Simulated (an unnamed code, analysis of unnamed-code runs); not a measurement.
# Hf_Al in AlN (F-43m), charge −1, part 2 of 2

Aim: the structure, spin and electronic states of Hf_Al in AlN (F-43m) with charge −1. The model is a cell of 54 host atoms with 1 Al taken out and 1 Hf put in.

unnamed code; plane-wave PAW DFT, PBE; relaxation and single points of a defect supercell at fixed charge in a uniform background.

So far: Set-up; Geometry, PBE.

## 3. Single point on the relaxed structure

Level of this step: plane-wave PAW DFT, PBE; single point of a charged defect supercell on the structure relaxed with PBE; PAW set soft_1 (unnamed code).

The relaxed structure is kept and the sampling changed to a 2×2×2 shifted mesh. This run also reports how far each state near the gap is spread.

The sampling is now a 2×2×2 shifted mesh.

File qm1.point/input.yaml:

```yaml
crystal:
  checkpoint: "../qm1.relax_smeared.run"
  host: checkpoint
total_charge: -1
basis:
  ecutwfc: 420
  xc_grid: 2
hamiltonian:
  xc: pbe
  pseudopotentials: { kind: paw, paw: { folder: soft_1 } }
kpoints:
  mp_grid: { grid: [2, 2, 2], shift: [0.5, 0.5, 0.5] }
scf:
  occupations: { method: fermi_dirac, width: 0.01 }
  max_iter: 60
output:
  forces: true
  eigenvalues: true
  charged_corrections:
    epsilon: 4.64
    static_epsilon: 8.51
    defect_position: [0.333333, 0.666667, 0.666667]
  eigenstates: { localisation: true }
  populations: true
  band_densities: [{ bands: [v1, v1] }, { bands: [c1, c1] }]
  write_density: true
  write_potential: true
  volumetric_format: npy
  elf: true
checkpoint:
  read: "../qm1.relax_smeared.run"
  write: "../qm1.point.run"
  compress: false
  write_wavefunctions: false
  write_every: 100000
```

Command:

```sh
> dft run input.yaml --threads 4 --pin off --max-ram 7536MiB --backend cpu --events-out ev --progress --plain --runs-dir out
```

Numbers of over 12 decimals in the logs are rounded to 6 here.

The program printed:

```text
[...]
crystal.checkpoint: the structure is that of <dir>, a `relax` run, at its step 6: its result, under pbe at a charge of -1 e; 54 atoms read, 0 with a starting moment; crystal.structure_sha256 for this input is
[...]
Crystal: 54 atoms, lattice volume = 575.972 Å³
Basis set: ecut = 420 eV, 11191 PW (Γ), exchange–correlation on 128×128×128 points (8 copies of the dense FFT grid, shifted against one another)
Bands: 174, of which v1, the nominal top of the filled ones, is band 120 counted from 1 (119 counted from 0)
Symmetry: 1 space group operations
[...]
k-points: 4 of 8 (time reversal used)
[...]
SCF iter   9: F=-40125.537201 eV  HF=-40125.537201 eV  |F-HF|=4.23e-9  |Δ(HF+E_count)|=   4.88e-8  Δρ=1.56e-6  dr2=1.42e-8  ethr=4.17e-11  ⟨swp⟩=21.0  Hψ=5314  notcnv=0
SCF 1 converged in 9 iterations: F = -40125.537201 eV  dr2 = 1.42e-8
[...]
SCF converged after 9 iterations
Free energy (F): -40125.537201 eV
[...]
Internal energy: -40125.536200 eV  (E = F + TS)
E sigma→0 (E₀):  -40125.536700 eV
Entropy (-TS):   -0.001001 eV (-0.019 meV/atom)
Fermi energy:    11.388091 eV
[...]
--- Forces (eV/Å), atoms counted from 1 ---
  atom   1  Al    -0.06631492     0.02621639     0.02771103
  atom   2  N     -0.05040711     0.01491561     0.01358381
  [... 10 atoms left out ...]
  atom  13  Al    -0.17621826    -0.12320152     0.18619941
  [... 4 atoms left out ...]
  atom  18  N      0.36626596    -0.39476005    -0.39181105
  [... 6 atoms left out ...]
  atom  25  Al    -0.11881034    -0.17450714     0.18381616
  [... 4 atoms left out ...]
  atom  30  N     -0.39318044     0.36712570    -0.39114109
  atom  31  Al    -0.16432139    -0.16465397     0.14127982
  [... 2 atoms left out ...]
  atom  34  N     -0.39353337    -0.39492171     0.36347022
  atom  35  Hf     0.12079937     0.11919875     0.12019525
  atom  36  N      0.27477543     0.27622210     0.27569566
  [... 10 atoms left out ...]
  atom  47  Al     0.18583560    -0.17661034    -0.12194464
  [... 5 atoms left out ...]
  atom  53  Al     0.13970926    -0.16536239    -0.16464325
  [... 1 atom left out ...]
  max |Σ_I F_I| component: 7.80e-6 eV/Å
--- Charged-cell corrections in eV (Makov–Payne, q = -1.000 e, ε = 4.640 of the electrons, 8.510 with the ions) ---
[...]
E_corr1          = +0.538654  (monopole, q²α_M/2εL)
  F Makov-Payne    = n/a  (the rows are of the electrons' constant alone; dft place-levels tells what screens the charge)
[...]
--- Band table (eV) ---
[...]
[... further k-points left out ...]
--- Löwdin populations: 54 sites ---
  site symbol       q [e]
     0     Al      1.9786
     1      N      5.9996
  [... 10 atoms left out ...]
    12     Al      1.9946
  [... 4 atoms left out ...]
    17      N      5.8905
  [... 6 atoms left out ...]
    24     Al      1.9947
  [... 4 atoms left out ...]
    29      N      5.8905
    30     Al      2.0004
  [... 2 atoms left out ...]
    33      N      5.8906
    34     Hf     24.9463
    35      N      5.8927
  [... 10 atoms left out ...]
    46     Al      1.9945
  [... 5 atoms left out ...]
    52     Al      2.0002
  [... 1 atom left out ...]
  spilling = 0.007437 (of n_electrons = 240.000000)
--- Band densities, each state counted as filled ---
  window                                       electrons  max residual (eV)  cut levels
  bands: [v1, v1]                               2.000000             2.2e-9           0
  bands: [c1, c1]                               2.000000             8.8e-5           1
```

Run time: 57 s. Hardware: 4 threads of Arm Neoverse N1, shared host; peak memory 2.1 GiB; 3.6 min of CPU time.

Under PBE at a 2×2×2 shifted mesh the largest force component on this structure is 0.39 eV/Å, so it isn't at rest in these settings.

From eigenstates.tsv, first k-point; energies on the run's zero. The participation number counts the atoms that a state is spread over, of 54; bands count from 0.

```
spin  band  energy (eV)  occupation  participation  largest share on  share
both   114        6.804        2.00           30.0               N52   0.05
both   115        6.911        2.00           31.7               N32   0.07
both   116        6.912        2.00           31.7               N24   0.07
both   117        7.094        2.00           29.5               N10   0.05
both   118        7.094        2.00           29.6               N10   0.05
both   119       11.349        1.96           34.4              Hf35   0.10
both   120       11.434        0.02           33.7              Hf35   0.11
both   121       11.435        0.02           33.7              Hf35   0.11
both   122       11.588        0.00           52.8               N12   0.03
both   123       12.036        0.00           37.5              Hf35   0.09
both   124       12.055        0.00           27.2              Hf35   0.14
```

Under PBE at the first k-point of a 2×2×2 shifted mesh, the highest filled state is spread over 34 of 54 atoms, and the lowest empty one, 0.09 eV above it, is spread over 34 of 54 atoms.

Löwdin populations of the atoms near the centre, and their excess over far atoms of the same element, which can also hold differences between inequivalent host sites (the log counts sites from 0):

```
atom  distance from the centre (Å)  electrons  excess
Hf35                          0.01     24.946       -
 N36                          2.02      5.893  -0.112
 N30                          2.02      5.891  -0.115
 N18                          2.03      5.891  -0.115
 N34                          2.04      5.891  -0.115
Al31                          3.15      2.000   0.021
Al25                          3.15      1.995   0.015
Al13                          3.15      1.995   0.015
```

Smooth density of the highest filled band in the ac plane at fractional y = 0.667, through the centre, with atoms of Al and Hf within 0.45 Å of it.

Ten steps, logarithmic in the rise over the least value, from '0' (0.01 × 1e-2 Å⁻³) to '9' (4.43 × 1e-2 Å⁻³), each cell a mean:
```
13566776412444553103444443
33577777642455555312455555
43467887753455555422345555
54346787753345555432334555
54334677653344555433333455
44333576674333344323332345
32344588798443322212332222
02566678899656552002333320
03677887686677775303455543
22678888788777777523455554
42467888776677877632455555
43246788764357777642345554
33324677764335677542334444
32332356653333456532332333
11233223432444333321332211
01234432013555431002444320
01344554203555553103455543
21345555422455554313455554
42245555431345554422355555
43234555432234554422245555
43333455433333444333323455
32232344433332334323322344
11223221112232211112322211
02455553002333331002333320
```
Columns run along a (9.3 Å), rows up along c (9.3 Å). Atoms in or near the plane, at fractional coordinates: Al at (0.00, 0.00), Al at (0.00, 0.33), Al at (0.00, 0.66), Al at (0.33, 0.00), Al at (0.33, 0.33), Hf at (0.33, 0.67), Al at (0.67, 0.00), Al at (0.67, 0.33), Al at (0.67, 0.66).

Smooth density of the lowest empty band in the ac plane at fractional y = 0.667, through the centre, with atoms of Al and Hf within 0.45 Å of it.

Ten steps, logarithmic in the rise over the least value, from '_' (0.01 × 1e-2 Å⁻³) to '@' (4.89 × 1e-2 Å⁻³), each cell a mean:
```
__::++++****++++--..::--==------::____::--========--
--::++****####**++----==========--::..::--======++==
==----++########**==--==========----::::--====++++++
++==--==**##%%##**++====++========----::::--====++++
++++==--==##%%%%##++==++++++======------------==++++
======----**%%######==============--::::--------====
::----====**%%%%%%@@%%======----::....::::----::::::
__--++****##%%@@%%@@@@##**++++==..__..--========--__
__--**####%%%%####@@########****==....==++++++++++--
::::++##%%%%%%%%%%@@%%%%%%%%####**==..==++******++==
--..--++##%%%%%%%%##############**==::::==++****++++
==--::--++##%%%%##**====++**####**==--::--==++++++++
----====--++######**------++******==--------==++++++
--::==++--::++****++--====--==++++==::--==--::--====
....::----::::--==----==++==--::--::..::----::..::::
__..----====--..____--==++++==--..____::--------::__
__..====++++++==::__::==++++++==--....--==++======::
::..==++++++++++==::::==++++++++==--..--++++++++++==
--..::==++******++==::--====++++==--::::==++++++++==
--::::--==++****++==--------======--------==++++++++
----------++****++==----------====----========++++++
------==----==++++--::----::::--------==++==--======
....::--::..::::::::::::--::::......::--==--::::::::
__..--====----::____::------::::______::--------::__
```
Columns run along a (9.3 Å), rows up along c (9.3 Å). Atoms in or near the plane, at fractional coordinates: Al at (0.00, 0.00), Al at (0.00, 0.33), Al at (0.00, 0.66), Al at (0.33, 0.00), Al at (0.33, 0.33), Hf at (0.33, 0.67), Al at (0.67, 0.00), Al at (0.67, 0.33), Al at (0.67, 0.66).

Electrostatic potential energy in the ac plane at fractional y = 0.667, through the centre, with atoms of Al and Hf within 0.45 Å of it. With pseudopotentials it is smooth inside the atoms' cores, unlike the true potential.

Ten even steps from '_' (-12 eV) to '@' (16 eV), each cell a mean:
```
%%++::++####++::**%%==::**####----%%%%----####**--==
::::::++######++::::::::**####**--::--::--**####**--
++==++**########**++==++**##%%####++====++####%%####
##****######****####****##############****##########
##++--++**++====++****--++####********==--**##******
==++====**==______::++====**++::::--++==::==**==::::
==--++****--________..++****++::==++--==++****----++
@@==--**##++__________::**##**::**@@##--++##**----@@
%%++::++##**--__________==####==--##%%----**##++::++
----::++####**--________==**##**==----::--**####++--
==--==**######**==::..::++**######++==--++**######**
##****############**++++**############****##########
##**--==####******##**++**##******##**==--**##**++**
==++--::++**--::--++**--==**++--::--++==::==**==::::
==--++++**++::==++--==++++**++::====--==++****----++
@@==--**##**::++@@%%::==####**::**@@##::++####==--%%
@@**::++####==--##@@==--**####==--%%%%----**##**--++
----::==####**==::--::::**####**==::--::::**####++--
++====**########++==--==**##%%####++==--++**######**
##****##############****############******##########
##**--==####++++**##++--++##******##**==--**##**++**
--++--::++++::::::==++::--**++::::--++==::==**--::::
==--++++**++::==**----++++**==::++++--==++****----##
@@==--**##**--++@@@@--==####++::##@@##::++####==--@@
```
Columns run along a (9.3 Å; values clipped at the 3rd and 97th percentile), rows up along c (9.3 Å). Atoms in or near the plane, at fractional coordinates: Al at (0.00, 0.00), Al at (0.00, 0.33), Al at (0.00, 0.66), Al at (0.33, 0.00), Al at (0.33, 0.33), Hf at (0.33, 0.67), Al at (0.67, 0.00), Al at (0.67, 0.33), Al at (0.67, 0.66).

From the caveats of place-levels on the PBE run of this state at a 2×2×2 shifted mesh, each cut to its opening words:

- charge −1: how wide its charge is, is not read beside other atoms or cores, and a band state would take no correction
- charge −1: a band-filling correction moves a carrier to the host's band edge, which changes its energy by -0.503 eV
- charge −1: the host's ions (past the first shell or, of a walk that freed a part, those that it held) aren't shown at rest: they stand up to 0.045 Å off their sites, 1.64 [...]

## 4. What came out

- charge: −1
- total moment: none, the run has no spin polarisation
- energy gained in the first finished relaxation of this state as set up: 2.35 eV, from the randomly displaced start
- largest displacement from the ideal sites: 0.12 Å
- neighbours of Hf35: N 2.03, N 2.03, N 2.03, N 2.03, Al 3.15, Al 3.15, Al 3.15, Al 3.15, Al 3.15, Al 3.15, Al 3.15, Al 3.15, Al 3.16, Al 3.16 Å
- move of Hf35 off its site: 0.00 Å
- highest filled state at the first k-point: spread over 34 of 54 atoms
- lowest empty state at the first k-point: 0.09 eV above it, spread over 34 of 54 atoms

In words: At charge −1 the cell relaxes by 2.35 eV from its start (a figure that depends in part on that start) in its first finished relaxation; after the last one (PBE) atoms stand up to 0.12 Å from the ideal sites; at the first k-point the highest filled state is spread over 34 of 54 atoms and the lowest empty one lies 0.09 eV above it. place-levels (PBE) holds charge −1 at 0 μB (lowest) and 2 μB (0.35 eV over the lowest), and puts (0/−1) at 3.31 eV (with band filling) above the valence top, with a gap of 3.31 eV. The energy fell by 2.347 eV from the randomly displaced start; against the sites as typed, N30 ends farthest off, by 0.12 Å, once the mean shift is taken out. Against a neutral run at the same places, place-levels reads the difference in charge as wide (2.56 Å where it is widest against the cell, wide from 1.32 Å); the carrier so read can be that of either run. Under PBE at a 2×2×2 shifted mesh, the place-levels run that reads this state adds a band-filling term of -0.50 eV, which it does where it finds carriers beyond a band edge of the host. Limits: PBE makes the gap too small and tends to spread out bound carriers; spin–orbit coupling, which can matter with heavy atoms, is left out; force components of up to 0.39 eV/Å remain in a run at the final settings.

[Logs are printed without paths, hosts, clocks, repeated set-up lines and the standing remarks that a program may print on its own settings, such as how far it seeks lower states.]

[Hosts, paths, dates, database ids (printed as entryN), source tags and the programs' standing remarks are cut or masked in the printed files.]

[A defect's name tells the site on which it was built; relaxed atoms can leave that site.]

[For some hosts the program warned that the k-mesh of the response run may be too coarse for force constants and the static dielectric constant; such warnings are not shown here.]
